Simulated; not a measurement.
## Gd2CCl: parallel and opposed starts

Wanted: the moments of Gd2CCl and the energy of each order that was tried.

Method: PBEsol with U = 6 eV on Gd f; plane-wave spin-polarised DFT, collinear, default PAW files, self-consistent single point.

This is a report of a sequence of runs, with most program output left out.

In doubt: couplings from runs with rigid moments are approximate, which bears on exchange couplings and what follows from them.

## 1. The starting structure

It takes space group R-3m (No. 166, trigonal). The conventional cell has a = 3.697 Å, b = 3.697 Å, c = 20.573 Å, α = 90.00°, β = 90.00°, γ = 120.00°. Nearest to Gd lie 3 C at 2.50 Å and 3 Cl at 3.02 Å. C has 6 Gd at 2.50 Å nearest. Nearest to Cl lie 6 Gd at 3.02 Å. Farther neighbours and most contacts between anions are not listed.

Coordinates:

```cif
data_structure
_symmetry_space_group_name_H-M 'P 1'
_symmetry_Int_Tables_number 1
_cell_length_a 7.1822
_cell_length_b 7.1822
_cell_length_c 7.1822
_cell_angle_alpha 29.829
_cell_angle_beta 29.829
_cell_angle_gamma 29.829
_cell_volume 81.18
loop_
_atom_site_label
_atom_site_type_symbol
_atom_site_fract_x
_atom_site_fract_y
_atom_site_fract_z
_atom_site_occupancy
Gd1 Gd 0.77051 0.77051 0.77051 1
Gd2 Gd 0.22949 0.22949 0.22949 1
C3 C 0.50000 0.50000 0.50000 1
Cl4 Cl 0.00000 0.00000 0.00000 1
```

## 2. Order 1, typed as ferro ++

The first start has every moment pointing the same way.

The input, input.yaml:

```yaml
crystal:
  lattice:
    - [1.8485340378, 1.0672516243, 6.8577207822]
    - [-1.8485340378, 1.0672516243, 6.8577207822]
    - [0.0, -2.1345032486, 6.8577207822]
  atoms:
    - { symbol: Gd, position: [0.77051407, 0.77051407, 0.77051407], spin: 7.0 }
    - { symbol: Gd, position: [0.22948593, 0.22948593, 0.22948593], spin: 7.0 }
    - { symbol: C, position: [0.5, 0.5, 0.5] }
    - { symbol: Cl, position: [0.0, 0.0, 0.0] }
magnetization:
  spin_polarized: true
kpoints:
  mp_grid: { grid: [12, 12, 12] }
hamiltonian:
  xc: pbesol
  hubbard: { sites: [{ species: Gd, l: f, u_eff: 6.0 }] }
scf:
  occupations: { method: fermi_dirac, width: 0.1 }
  lower_state_search: "off"
checkpoint:
  write: ground.run
  compress: false
  write_wavefunctions: false
  write_every: 100000
```

Launch:

```console
$ dft run input.yaml --threads 2 --pin off --max-ram 5120MiB --backend cpu --events-out ev --progress --plain --runs-dir out
```

Wall time 44 s (2 threads of Arm Neoverse V2, shared host); peak memory 1.2 GiB.

Site moment by atom:

```csv
atom,site moment (μB)
Gd1,6.99
Gd2,6.99
C3,-0.15
Cl4,0.00
```

The run ends ferromagnetic, with moments up to 6.99 μB.

## 3. Order 2, typed as antiferro q=(1/2,1/2,1/2) +−−+

Wavevectors q are in fractions of the reciprocal vectors of the first cell as typed.

Now an order with opposed moments, at the same cutoff and smearing.

This order needs a doubled cell of 8 atoms.

input.yaml, the sections that differ from step 2:

```yaml
crystal:
  lattice:
    - [3.6970680756, 2.1345032486, 13.7154415644]
    - [0.0, 2.1345032486, 13.7154415644]
    - [1.8485340378, -1.0672516243, 13.7154415644]
  atoms:
    - { symbol: Gd, position: [0.614742965, 0.77051407, 0.77051407], spin: 7.0 }
    - { symbol: Gd, position: [0.114742965, 0.77051407, 0.77051407], spin: -7.0 }
    - { symbol: Gd, position: [0.885257035, 0.22948593, 0.22948593], spin: -7.0 }
    - { symbol: Gd, position: [0.385257035, 0.22948593, 0.22948593], spin: 7.0 }
    - { symbol: C, position: [0.75, 0.5, 0.5] }
    - { symbol: C, position: [0.25, 0.5, 0.5] }
    - { symbol: Cl, position: [0.0, 0.0, 0.0] }
    - { symbol: Cl, position: [0.5, 0.0, 0.0] }
kpoints:
  mp_grid: { grid: [6, 12, 12] }
# magnetization, hamiltonian, scf, checkpoint: as in step 2
```

Elapsed: 58 s, on 2 threads; peak memory 2.5 GiB.

Site moment by atom:

```csv
atom,site moment (μB)
Gd1,6.96
Gd2,-6.96
Gd3,-6.96
Gd4,6.96
C5,0.00
C6,0.00
Cl7,-0.01
Cl8,0.01
```

The run ends antiferromagnetic, with moments up to 6.96 μB, 7.08 meV an atom above the first run in free energy.

## 4. Start 3: antiferro q=(0,0,1/2) +−+−

The density is converged from the given moments; the state reached depends on that start.

This order needs a doubled cell of 8 atoms.

This run holds the same structure in another cell (a 14.364 → 7.182 Å, b 13.881 → 7.182 Å, c 13.881 → 14.364 Å, α 15.3 → 29.8°, β 14.9 → 29.8°, γ 14.9 → 29.8°).

input.yaml, the sections that differ from step 3:

```yaml
crystal:
  lattice:
    - [1.8485340378, 1.0672516243, 6.8577207822]
    - [-1.8485340378, 1.0672516243, 6.8577207822]
    - [0.0, -4.2690064972, 13.7154415644]
  atoms:
    - { symbol: Gd, position: [0.77051407, 0.77051407, 0.385257035], spin: 7.0 }
    - { symbol: Gd, position: [0.77051407, 0.77051407, 0.885257035], spin: -7.0 }
    - { symbol: Gd, position: [0.22948593, 0.22948593, 0.114742965], spin: 7.0 }
    - { symbol: Gd, position: [0.22948593, 0.22948593, 0.614742965], spin: -7.0 }
    - { symbol: C, position: [0.5, 0.5, 0.25] }
    - { symbol: C, position: [0.5, 0.5, 0.75] }
    - { symbol: Cl, position: [0.0, 0.0, 0.0] }
    - { symbol: Cl, position: [0.0, 0.0, 0.5] }
kpoints:
  mp_grid: { grid: [12, 12, 6] }
# magnetization, hamiltonian, scf, checkpoint: as in step 3
```

Elapsed: 2.3 min, on 2 threads; peak memory 4.1 GiB.

Site moment by atom:

```csv
atom,site moment (μB)
Gd1,6.97
Gd2,-6.97
Gd3,6.97
Gd4,-6.97
C5,-0.05
C6,0.05
Cl7,0.00
Cl8,0.00
```

The run ends antiferromagnetic, with moments up to 6.97 μB, 3.52 meV an atom above the first run in free energy.

## 5. Order 4, typed as antiferro q=(1/2,1/2,1/2) +−+−

A self-consistent run from these starting moments shows which magnetic state they lead to.

This order needs a doubled cell of 8 atoms.

input.yaml, the sections that differ from step 4:

```yaml
crystal:
  lattice:
    - [3.6970680756, 2.1345032486, 13.7154415644]
    - [0.0, 2.1345032486, 13.7154415644]
    - [1.8485340378, -1.0672516243, 13.7154415644]
  atoms:
    - { symbol: Gd, position: [0.614742965, 0.77051407, 0.77051407], spin: 7.0 }
    - { symbol: Gd, position: [0.114742965, 0.77051407, 0.77051407], spin: -7.0 }
    - { symbol: Gd, position: [0.885257035, 0.22948593, 0.22948593], spin: 7.0 }
    - { symbol: Gd, position: [0.385257035, 0.22948593, 0.22948593], spin: -7.0 }
    - { symbol: C, position: [0.75, 0.5, 0.5] }
    - { symbol: C, position: [0.25, 0.5, 0.5] }
    - { symbol: Cl, position: [0.0, 0.0, 0.0] }
    - { symbol: Cl, position: [0.5, 0.0, 0.0] }
kpoints:
  mp_grid: { grid: [6, 12, 12] }
# magnetization, hamiltonian, scf, checkpoint: as in step 4
```

Elapsed: 61 s, on 2 threads; peak memory 2.5 GiB; 2 min of CPU time.

The run ends antiferromagnetic, with moments up to 6.99 μB, 0.190 meV an atom above the first run in free energy.

## 6. Order 5, typed as antiferro +−

input.yaml, the sections that differ from step 5:

```yaml
crystal:
  lattice:
    - [1.8485340378, 1.0672516243, 6.8577207822]
    - [-1.8485340378, 1.0672516243, 6.8577207822]
    - [0.0, -2.1345032486, 6.8577207822]
  atoms:
    - { symbol: Gd, position: [0.77051407, 0.77051407, 0.77051407], spin: 7.0 }
    - { symbol: Gd, position: [0.22948593, 0.22948593, 0.22948593], spin: -7.0 }
    - { symbol: C, position: [0.5, 0.5, 0.5] }
    - { symbol: Cl, position: [0.0, 0.0, 0.0] }
kpoints:
  mp_grid: { grid: [12, 12, 12] }
# magnetization, hamiltonian, scf, checkpoint: as in step 5
```

It took 81 s on 2 threads; peak memory 1.2 GiB; 2.7 min of CPU time.

The run ends antiferromagnetic, with moments up to 6.96 μB, 6.85 meV an atom above the first run in free energy.

## 7. Order 6, typed as antiferro q=(0,1/2,1/2) +−+−

The cell is doubled to 8 atoms to hold this order.

input.yaml, the sections that differ from step 6:

```yaml
crystal:
  lattice:
    - [1.8485340378, 1.0672516243, 6.8577207822]
    - [-3.6970680756, 2.1345032486, 13.7154415644]
    - [-1.8485340378, -1.0672516243, 13.7154415644]
  atoms:
    - { symbol: Gd, position: [0.77051407, 0.0, 0.77051407], spin: 7.0 }
    - { symbol: Gd, position: [0.77051407, 0.5, 0.77051407], spin: -7.0 }
    - { symbol: Gd, position: [0.22948593, 0.0, 0.22948593], spin: 7.0 }
    - { symbol: Gd, position: [0.22948593, 0.5, 0.22948593], spin: -7.0 }
    - { symbol: C, position: [0.5, 0.0, 0.5] }
    - { symbol: C, position: [0.5, 0.5, 0.5] }
    - { symbol: Cl, position: [0.0, 0.0, 0.0] }
    - { symbol: Cl, position: [0.0, 0.5, 0.0] }
kpoints:
  mp_grid: { grid: [12, 6, 12] }
# magnetization, hamiltonian, scf, checkpoint: as in step 6
```

It took 2.8 min on 2 threads; peak memory 4.1 GiB.

The run ends antiferromagnetic, with moments up to 6.97 μB, 3.94 meV an atom above the first run in free energy.

## 8. Energies of the orders

Lowest of the starts tried; no proof of the ground state. Ranking, by row:

```csv
typed order,final state,order kept,energy over the lowest (meV an atom),energy (meV a magnetic atom),largest moment (μB),net moment (μB a cell),atoms
ferro ++,ferromagnetic,yes,0,0,6.989,14.45,4
"antiferro q=(1/2,1/2,1/2) +-+-",antiferromagnetic,yes,0.19,0.38,6.987,0,8
"antiferro q=(0,0,1/2) +-+-",antiferromagnetic,yes,3.524,7.049,6.972,0,8
"antiferro q=(0,1/2,1/2) +-+-",antiferromagnetic,yes,3.941,7.882,6.971,0,8
antiferro +-,antiferromagnetic,yes,6.847,13.7,6.961,0,4
"antiferro q=(1/2,1/2,1/2) +--+",antiferromagnetic,yes,7.076,14.15,6.961,0,8
```

## 9. Check by the couplings

Couplings from a run on the lowest state (rigid moments), the nearest shells, then any above a tenth of the largest J:

```csv
pair,distance (Å),mean J (meV),range within the shell (meV)
Gd–Gd,3.35,2.55,0
Gd–Gd,3.70,0.437,0
Gd–Gd,4.78,-0.0534,0
Gd–Gd,4.99,0.361,0
Gd–Gd,6.04,-0.0506,0
Gd–Gd,6.21,-0.329,0
Gd–Gd,6.40,-0.285,0
Gd–Gd,7.08,0.0223,0
```

With E = −Σ J e·e over ordered pairs, summed pair by pair out to 11.73 Å, the orders cost (meV a magnetic atom):

```csv
typed order,self-consistent,from the couplings
ferro ++,0.0,0.0
"antiferro q=(1/2,1/2,1/2) +-+-",0.4,0.6
"antiferro q=(0,0,1/2) +-+-",7.0,8.6
"antiferro q=(0,1/2,1/2) +-+-",7.9,9.2
antiferro +-,13.7,13.7
"antiferro q=(1/2,1/2,1/2) +--+",14.2,14.3
```

## 10. Results

| Quantity | Value |
| --- | --- |
| lowest state found | ferromagnetic (typed ferro ++) |
| largest site moment in that state | 6.99 μB |
| net moment a cell in that state | 14.4 μB |
| next state | antiferromagnetic, 0.380 meV a magnetic atom higher |

Of the runs that finished, the ferromagnetic state from the start «ferro ++» lies lowest, with moments up to 6.99 μB, 0.38 meV a magnetic atom below the next, an antiferromagnetic state. The two lowest states lie so close that the mesh, the functional or spin–orbit coupling could swap them. The moments on Gd change by no more than 1 % between the orders, so they keep their size. The couplings rank the orders as the self-consistent runs do; the largest miss is 1.55 meV, on an order at 7.05 meV. These are free energies at a smearing of 0.1 eV; extrapolated to zero width the step to the next state is 0.148 meV a magnetic atom.

What this leaves open: Only free energies at a smearing of 0.1 eV are compared; with states at the Fermi level the differences shift at zero width. Only 6 distinct end states were reached, which is no proof of the ground state: further patterns and wavevectors are not in the ranking. The cell is a computed entry of a database, at its computed volume; whether it is the phase that this substance takes at low temperature was not checked, so the results belong to this structure alone. The program's own search for lower states was off in the run that this rests on. The 4f shell is half filled, so it carries no orbital moment to first order.

[Logs and program files are shortened in this print: banners, set-up blocks, solver, clock and traceback lines can be left out without a mark of their own.]

[Logs are printed without paths, hosts, clocks, repeated set-up lines and the standing remarks that a program may print on its own settings, such as how far it seeks lower states.]

[Hosts, paths, dates, database ids (printed as entryN), source tags and the programs' standing remarks are cut or masked in the printed files.]

[Where a cell is said to come from a database of computed structures, the database is the Materials Project.]
